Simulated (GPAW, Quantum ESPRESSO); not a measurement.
# Ti L₃ ELNES/XANES of TiS (P-6m2) from DFT, part 3 of 5

Aim: the Ti L₃ edge of TiS (P-6m2) by two routes, a Lanczos recursion (XSpectra) and a sum over empty bands (GPAW), to see which features are robust.

Quantum ESPRESSO 7.5 and GPAW 26.7.0; core-hole supercells, plane-wave PAW LDA.

So far. Step 2 (Ground state of the crystal (Quantum ESPRESSO)): The mesh shows no gap, so the system is treated as a metal and the core electron is put at the Fermi level (neutral cell). Step 3 (Spectrum without a core hole, Ti atom 1 (Quantum …): Main maxima below 30 eV (height): 2.1 eV (4.99), 7.6 eV (0.83), 9.5 eV (0.74) and 19.6 eV (0.41). At an L edge the dipole rule selects empty d (and weakly s) states on the absorber, and the strong line at the onset measures the empty part of its d band.

## (8) Spectrum with XCH, Ti atom 1 (Quantum ESPRESSO)

Level of this step: X-ray absorption near-edge structure, plane-wave PAW LDA, one-electron final states by a Lanczos continued fraction (Quantum ESPRESSO).

The Lanczos recursion gives the spectrum without computing empty bands; each polarisation needs a run of its own on the full k mesh. xe0 is set between filled and empty states, and states below it are cut, here at the Fermi level, which holds the excited electron. The file of filecore holds the core orbital, taken from the hole-free data set.

Contents of xspectra.in:

```
&input_xspectra
   calculation='xanes_dipole', edge='L3'
   prefix='x', outdir='tmp', xiabs=1, xe0=10.355
   xonly_plot=.false., x_save_file='xanes.sav'
   xniter=3000, xcheck_conv=20, xerror=0.005
   xcoordcrys=.false., xepsilon(1)=1, xepsilon(2)=0, xepsilon(3)=0
/
&plot
   xnepoint=413, xemin=-10, xemax=45, terminator=.true., cut_occ_states=.true.
   xgamma=0.4
/
&pseudos
   filecore='../Ti.wfc'
/
&cut_occ
   cut_desmooth=0.1, cut_stepl=0.05, cut_stepu=0.05, cut_ierror=1e-5
/
6 6 5 0 0 0
```

xspectra_1.in, as its differences from xspectra.in of step 8:

```diff
@@ -5,3 +5,3 @@
    xniter=3000, xcheck_conv=20, xerror=0.005
-   xcoordcrys=.false., xepsilon(1)=1, xepsilon(2)=0, xepsilon(3)=0
+   xcoordcrys=.false., xepsilon(1)=0, xepsilon(2)=0, xepsilon(3)=1
 /
```

Started as:

```sh
$ OMP_NUM_THREADS=1 mpirun --oversubscribe --bind-to none -np 4 xspectra.x -nk 4 -in xspectra.in > xspectra.out
```

Numbers of over 12 decimals in the logs are rounded to 6 here.

The program printed:

```text
     [... banner and references ...]
Reading input_file

     calculation: xanes_dipole

     xepsilon  [cartesian coordinates]:   1.000000   0.000000   0.000000

     xonly_plot: FALSE
        => complete calculation: Lanczos + spectrum plot

     filecore (core-wavefunction file): ../Ti.wfc

     main plot parameters:
        cut_occ_states: TRUE
        gamma_mode:  constant
        -> using xgamma [eV]:  0.40
        xemin [eV]: -10.00
        xemax [eV]:  45.00
        xnepoint:  413
        xe0 [eV]:  10.355000 (energy zero read in input file)

     WARNING: variable ef_r is obsolete

                      Reading SCF save directory: x.save

     tmp/x.save/

     Exchange-correlation= PZ
                           (   1   1   0   0   0   0   0)

     G-vector sticks info

                           Getting the Fermi energy

     From SCF save directory:
        ehomo [eV]:   10.7167 (highest occupied level)
        elumo [eV]:   10.7243 (lowest occupied level)
        ef    [eV]:   10.7167

     -> ef (in eV) will be written in x_save_file

                           Energy zero of the spectrum

     -> ef will NOT be used as energy zero of the spectrum
       (because xe0 read in input file)

     G-vector sticks info

     bravais-lattice index     =            0
     lattice parameter (alat)  =      10.6938  a.u.
     unit-cell volume          =    1204.1528 (a.u.)^3
     number of atoms/cell      =           12
     number of atomic types    =            3
     number of electrons       =        61.00
     number of Kohn-Sham states=           38
     kinetic-energy cutoff     =      40.0000  Ry
     charge density cutoff     =     330.0000  Ry
     Exchange-correlation= PZ
                           (   1   1   0   0   0   0   0)

     celldm(1)=  10.693782  celldm(2)=   0.000000  celldm(3)=   0.000000
     celldm(4)=   0.000000  celldm(5)=   0.000000  celldm(6)=   0.000000

     crystal axes: (cart. coord. in units of alat)
               a(1) = (   0.866025   0.500000   0.000000 )
               a(2) = (   0.000000  -1.000000   0.000000 )
               a(3) = (   0.000000   0.000000  -1.136991 )

     reciprocal axes: (cart. coord. in units 2 pi/alat)
               b(1) = (  1.154701  0.000000  0.000000 )
               b(2) = (  0.577350 -1.000000  0.000000 )
               b(3) = (  0.000000  0.000000 -0.879515 )

     PseudoPot. #1 for Ti:     Pseudo is Projector augmented-wave + core cor, Zval =  5.0

     PseudoPot. #2 for Ti:     Pseudo is Projector augmented-wave + core cor, Zval =  4.0

     ../pp/S.lda-nl-kjpaw.UPF
     Pseudo is Projector augmented-wave + core cor, Zval =  6.0
     Shape of augmentation charge: PSQ
     Using radial grid of 1151 points,  4 beta functions with:
                l(1) =   0
                l(2) =   0
                l(3) =   1
                l(4) =   1
     Q(r) pseudized with 0 coefficients

     atomic species   valence    mass     pseudopotential
     Ti0               5.00     1.00000     Ti( 1.00)
     Ti                4.00     1.00000     Ti( 1.00)
     S                 6.00     1.00000     S ( 1.00)

     12 Sym. Ops. (no inversion) found

   Cartesian axes

     site n.     atom                  positions (alat units)
         1        Ti0    tau(   1) = (   0.2886751   0.1666667   0.0000000  )
         2        Ti     tau(   2) = (   0.5773503  -0.3333333   0.0000000  )
         3        Ti     tau(   3) = (   0.2886751   0.1666667  -0.5684954  )
         4        Ti     tau(   4) = (   0.0000000  -0.3333333   0.0000000  )
         5        Ti     tau(   5) = (   0.5773503  -0.3333333  -0.5684954  )
         6        Ti     tau(   6) = (   0.0000000  -0.3333333  -0.5684954  )
         7        S      tau(   7) = (   0.0000000   0.0000000  -0.8527432  )
         8        S      tau(   8) = (   0.2886751  -0.5000000  -0.8527432  )
         9        S      tau(   9) = (   0.0000000   0.0000000  -0.2842477  )
        10        S      tau(  10) = (   0.5773503   0.0000000  -0.8527432  )
        11        S      tau(  11) = (   0.2886751  -0.5000000  -0.2842477  )
        12        S      tau(  12) = (   0.5773503   0.0000000  -0.2842477  )

     number of k points=   180  Marzari-Vanderbilt smearing, width (Ry)=  0.0150

     Number of k-points >= 100: set verbosity='high' to print them.

     Dense  grid:   121841 G-vectors     FFT dimensions: (  72,  72,  72)

     Smooth grid:    41245 G-vectors     FFT dimensions: (  45,  45,  50)

     The potential is recalculated from file :
     tmp/x.save/charge-density

     Starting wfcs are   78 atomic wfcs
     Checking if some PAW data can be deallocated...

               Reading core wavefunction file for the absorbing atom

     ../Ti.wfc successfully read

                              Attributing the PAW radii
                     for the absorbing atom [units: Bohr radius]

        PAW proj 1: r_paw(l= 0)= 4.12  (1.5*r_cut)
        PAW proj 2: r_paw(l= 0)= 4.12  (1.5*r_cut)
        PAW proj 3: r_paw(l= 1)= 4.12  (1.5*r_cut)
        PAW proj 4: r_paw(l= 1)= 4.12  (1.5*r_cut)
        PAW proj 5: r_paw(l= 2)= 3.45  (1.5*r_cut)
        PAW proj 6: r_paw(l= 2)= 3.45  (1.5*r_cut)

        NB: The calculation will not necessary use all these r_paw values.
            - For a edge in the electric-dipole approximation,
              only the r_paw(l=1) values are used.
            - For a K edge in the electric-quadrupole approximation,
              only the r_paw(l=2) values are used.

            - For a L2 or L3 edge in the electric-quadrupole approximation,

              all projectors (s, p and d) are used.

                          Starting XANES calculation
                     in the electric dipole approximation
     Method of calculation based on the Lanczos recursion algorithm
        - STEP 1: Construction of a kpoint-dependent Lanczos basis,
          in which the Hamiltonian is tridiagonal (each 'iter'
          corresponds to the calculation of one more Lanczos vector)
        - STEP 2: Calculation of the cross-section as a continued fraction
          averaged over the k-points.

     ... Begin STEP 1 ...

        Radial transition matrix element(s) used in the calculation of the
        initial vector of the Lanczos basis (|tilde{phi}_abs> normalized)
l =  2    Radial matrix element proj. ( 1)=    0.25747043
l =  2    Radial matrix element proj. ( 2)=    0.16835754
l =  0    Radial matrix element proj. ( 1)=    0.02274160
l =  0    Radial matrix element proj. ( 2)=    0.03425276
NB: the    45 k-point are not all listed below because npool=  4

               Lanczos Number                 1  of            4

        |-------------------------------------------------------------
        ! k-point #     1:  ( 0.0000,  0.0000,  0.0000),  0.0111,   1
        |-------------------------------------------------------------
        |   Norm of the initial Lanczos vector: 0.16933464E+00
        |   Estimated error at iter     20:   1.00975559
        |   Estimated error at iter     40:   0.14192453
        |   Estimated error at iter     60:   0.23567437
        |   Estimated error at iter     80:   0.20464354
        |   Estimated error at iter    100:   0.05348272
[...]
!   => CONVERGED at iter    300 with error=  0.00318492
        |-------------------------------------------------------------
        ! k-point #     2:  ( 0.0000,  0.0000, -0.1759),  0.0111,   1
        |-------------------------------------------------------------
        |   Norm of the initial Lanczos vector: 0.16932566E+00
[...]
|   Estimated error at iter    280:   0.01457328
        |   Estimated error at iter    300:   0.00756112
        |   Estimated error at iter    320:   0.00580860
        !   => CONVERGED at iter    340 with error=  0.00259186
        |-------------------------------------------------------------
     [... 177 further k-points ...]
        ! k-point #    45:  ( 0.3849, -0.3333, -0.7036),  0.0111,   1
        |-------------------------------------------------------------
        |   Norm of the initial Lanczos vector: 0.16931502E+00

     Results of STEP 1 successfully written in x_save_file
     x_save_file name:
     ->  xanes.sav
     x_save_file version:  2

     ... End STEP 1 ...

     ... Begin STEP 2 ...

     The spectrum is calculated using the following parameters:
        xe0 [eV]:   10.3550
        the occupied states are elimintate from the spectrum
        xemin [eV]: -10.00
        xemax [eV]:  45.00
        xnepoint:  413
        constant broadening parameter [eV]:    0.400
        Core level energy [eV]:  -453.8
         (from electron binding energy of neutral atoms in X-ray data booklet)

     Cross-section successfully written in xanes.dat

     ... End STEP 2 ...

                                END JOB XSpectra
```

Elapsed: 7.6 min, on 4 MPI ranks of Arm Neoverse V2, shared host; peak memory 0.18 GiB.

The Ti L₃ spectrum, Ti atom 1, excited-electron core hole (neutral cell) (energy from the energy zero of the input (xe0, at the border of filled and empty states); intensity scaled to a mean of 1 over the first 20 eV; the points at xe0, where the cut of filled states can leave a spike, are interpolated; polarised curves are means over the symmetry-equivalent atoms):

```
E (eV)  isotropic  ε ⊥ c  ε ∥ c
 -2.00       0.23   0.23   0.25
 -1.25       0.43   0.42   0.46
 -0.50       1.16   1.11   1.24
  0.25       4.31   4.12   4.69
  1.00       5.59   5.35   6.06
  1.75       4.00   3.98   4.04
  2.50       2.09   2.10   2.07
  3.25       1.27   1.23   1.34
  4.00       0.64   0.63   0.65
  4.75       0.47   0.53   0.36
  5.50       0.50   0.57   0.36
  6.25       0.54   0.58   0.45
  7.00       0.67   0.72   0.58
  7.75       0.64   0.65   0.62
  8.50       0.49   0.48   0.52
  9.25       0.64   0.60   0.72
 10.00       0.48   0.45   0.53
 10.75       0.40   0.40   0.42
 11.50       0.40   0.41   0.40
 12.25       0.36   0.37   0.33
 13.00       0.44   0.45   0.41
 13.75       0.40   0.40   0.41
 14.50       0.30   0.29   0.33
 15.25       0.26   0.26   0.27
 16.00       0.32   0.32   0.33
 16.75       0.33   0.33   0.32
 17.50       0.32   0.32   0.31
 18.25       0.42   0.46   0.32
 19.00       0.52   0.56   0.45
 19.75       0.48   0.49   0.47
 20.50       0.45   0.45   0.44
 21.25       0.43   0.43   0.44
 22.00       0.41   0.40   0.44
 22.75       0.40   0.40   0.40
 23.50       0.39   0.38   0.40
 24.25       0.42   0.42   0.43
 25.00       0.39   0.37   0.44
 25.75       0.45   0.42   0.50
 26.50       0.45   0.45   0.46
 27.25       0.58   0.58   0.58
 28.00       0.60   0.60   0.59
 28.75       0.56   0.55   0.59
 29.50       0.53   0.52   0.56
 30.25       0.52   0.53   0.50
 31.00       0.47   0.49   0.45
 31.75       0.46   0.48   0.43
```

Main maxima below 30 eV (height): 0.9 eV (5.59), 7.5 eV (0.69), 9.2 eV (0.64), 19.1 eV (0.52) and 27.5 eV (0.61). 

The total-energy difference is 455.52 eV. Two terms are added: -1.48 eV, since the hole is spin-paired here and a spin-polarised one costs that much less in the free atom (computed apart); −2.13 eV, a third of the tabulated L₂–L₃ splitting, since the scalar-relativistic hole is their mean. The photon energy is then 451.91 eV. The tabulated edge of the element is 453.8 eV. The functional leaves an error of a few eV in such absolute values.

## (9) Another broadening

The final state's lifetime shortens with energy, so measured features broaden above the edge; the saved Lanczos coefficients are redrawn with a width that grows.

Contents of xspectra_plot.in:

```
&input_xspectra
   calculation='xanes_dipole', edge='L3'
   prefix='x', outdir='tmp', xiabs=1, xe0=10.355
   xonly_plot=.true., x_save_file='xanes.sav'
   xniter=3000, xcheck_conv=20, xerror=0.005
   xcoordcrys=.false., xepsilon(1)=1, xepsilon(2)=0, xepsilon(3)=0
/
&plot
   xnepoint=413, xemin=-10, xemax=45, terminator=.true., cut_occ_states=.true.
   gamma_mode='variable', gamma_energy(1)=4, gamma_energy(2)=25, gamma_value(1)=0.3, gamma_value(2)=2.5
/
&pseudos
   filecore='../Ti.wfc'
/
&cut_occ
   cut_desmooth=0.1, cut_stepl=0.05, cut_stepu=0.05, cut_ierror=1e-5
/
6 6 5 0 0 0
```

Started as:

```sh
$ OMP_NUM_THREADS=1 xspectra.x -in xspectra_plot.in > xspectra_plot.out
```

The program printed:

```text
     [... banner and references ...]
Reading input_file
     -------------------------------------------------------------------------

     calculation: xanes_dipole

     xonly_plot: TRUE
        => only the spectrum plot

     main plot parameters:
        cut_occ_states: TRUE
        gamma_mode:  variable
        -> first, constant up to point ( 4.00, 0.30) [eV]
        -> then, linear up to point (25.00, 2.50) [eV]
        -> finally, constant up to xemax
        xemin [eV]: -10.00
        xemax [eV]:  45.00
        xnepoint:  413
[...]
xemin [eV]: -10.00
        xemax [eV]:  45.00
        xnepoint:  413
        energy-dependent broadening parameter:
         -> first, constant up to point ( 4.00, 0.30) [eV]
         -> then, linear up to point (25.00, 2.50) [eV]
         -> finally, constant up to xemax
        Core level energy [eV]:  -453.8
         (from electron binding energy of neutral atoms in X-ray data booklet)

     Cross-section successfully written in xanes.dat

     -------------------------------------------------------------------------
                                END JOB XSpectra
     -------------------------------------------------------------------------
[key lines of the parts left out:]
Fermi level [eV]:  10.7167
```

The job ended after 13 s (1 MPI rank; peak memory 0.06 GiB).

With a Lorentzian half width 0.3 eV up to 4 eV, rising linearly to 2.5 eV at 25 eV, the maxima are 0.9 eV (5.85) and 7.2 eV (0.64).

## (10) Ground state of the crystal (GPAW)

The second program starts from its own ground state, on the same cell and functional.

Contents of scf.py:

```python
import numpy as np
from ase import Atoms
from ase.parallel import parprint, paropen
from gpaw import GPAW, PW, FermiDirac, Mixer, MixerDif, setup_paths
from gpaw.test import gen
setup_paths.insert(0, '.')
gen('Ti', name='nch2p', xcname='LDA', corehole=(2, 1, 0), write_xml=True)
from gpaw.mpi import world
world.barrier()

atoms = Atoms('TiS',
    cell=[[3.26717078, 0, 0],
     [-1.63358539, 2.8294529, 0],
     [0, 0, 3.21706211]],
    scaled_positions=[[0.66666667, 0.33333333, 0],
     [0, 0, 0.5]],
    pbc=True)
atoms.calc = calc = GPAW(legacy_gpaw=True, mode=PW(500, force_complex_dtype=True), xc='LDA', setups={0: 'nch2p'},
    kpts={'size': (9, 9, 8), 'gamma': True}, occupations=FermiDirac(0.05),
    charge=0, mixer=Mixer(0.1, 5, 50), maxiter=150,
    convergence={'density': 0.0001, 'eigenstates': 1e-6}, txt='scf.txt')
energy = atoms.get_potential_energy() + calc.get_reference_energy()
ef = calc.get_fermi_level()
out = dict(energy=energy, fermi=ef, forces=atoms.get_forces().tolist())
parprint(f'all-electron energy {energy:.4f} eV, Fermi level {ef:.4f} eV')
ev = np.array([[calc.get_eigenvalues(k, s) for k in range(len(calc.get_ibz_k_points()))] for s in range(calc.get_number_of_spins())])
out['homo'], out['lumo'], out['counts'] = ev[ev < ef].max(), ev[ev > ef].min(), sorted(set((ev < ef).sum((0, 2)).tolist()))
out['filled'] = (ev[:, 0] < ef).sum(1).tolist()
import json
with paropen('out.json', 'w') as f:
    json.dump(out, f)
```

Started as:

```sh
$ OMP_NUM_THREADS=1 mpirun -n 4 gpaw python scf.py
```

The program printed:

```text
Input parameters:
  convergence: {density: 0.0001,
                eigenstates: 1e-06}
  kpts: {gamma: True,
         size: (9, 9, 8)}
  maxiter: 150
  mixer: {backend: pulay,
          beta: 0.1,
          method: separate,
          nmaxold: 5,
          weight: 50}
  mode: {ecut: 500.0,
         force_complex_dtype: True,
         name: pw}
  occupations: {fixmagmom: False,
                name: fermi-dirac,
[...]
4s(2) :    -0.168799     0.990650
3p(6) :    -1.425558     0.436626
4p(0) :    -0.056429     0.981035
3d(2) :    -0.164024     0.588737
*d    :     0.835976
--------------------------------

Diagonalizing with gridspacing h=0.050

state   all-electron     PAW
-------------------------------
3s:      -2.287902    -2.288205
3p:      -1.425558    -1.426242
3d:      -0.164024    -0.164519
*f:                    0.065395
-------------------------------
all-electron energy -34013.9936 eV, Fermi level 9.9722 eV
[key lines of the parts left out:]
Converged after 11 iterations.
Dipole moment: (2.180226, -1.258755, -0.000000) |e|*Ang
Free energy:    -15.462086
Fermi level: 9.97219
```

Hardware: 4 MPI ranks.

The mesh shows no gap, so the system is treated as a metal and the core electron is put at the Fermi level (neutral cell).

(Part 3 of 5 ends here.)

[Banner, clock and machine lines of the logs are left out without a mark of their own.]

[Logs are printed without paths, hosts, clocks, repeated set-up lines and the standing remarks that a program may print on its own settings, such as how far it seeks lower states.]

[Hosts, paths, dates, database ids (printed as entryN), source tags and the programs' standing remarks are cut or masked in the printed files.]

[Lists of maxima count a maximum above −3 eV only where it reaches 4 % of the highest in the window and stands out from its surroundings by 2 % of it (1.5 % where it reaches 55 %); shoulders and weaker maxima are passed over, and of the rest the first, up to two pre-edge ones and the few strongest are named.]
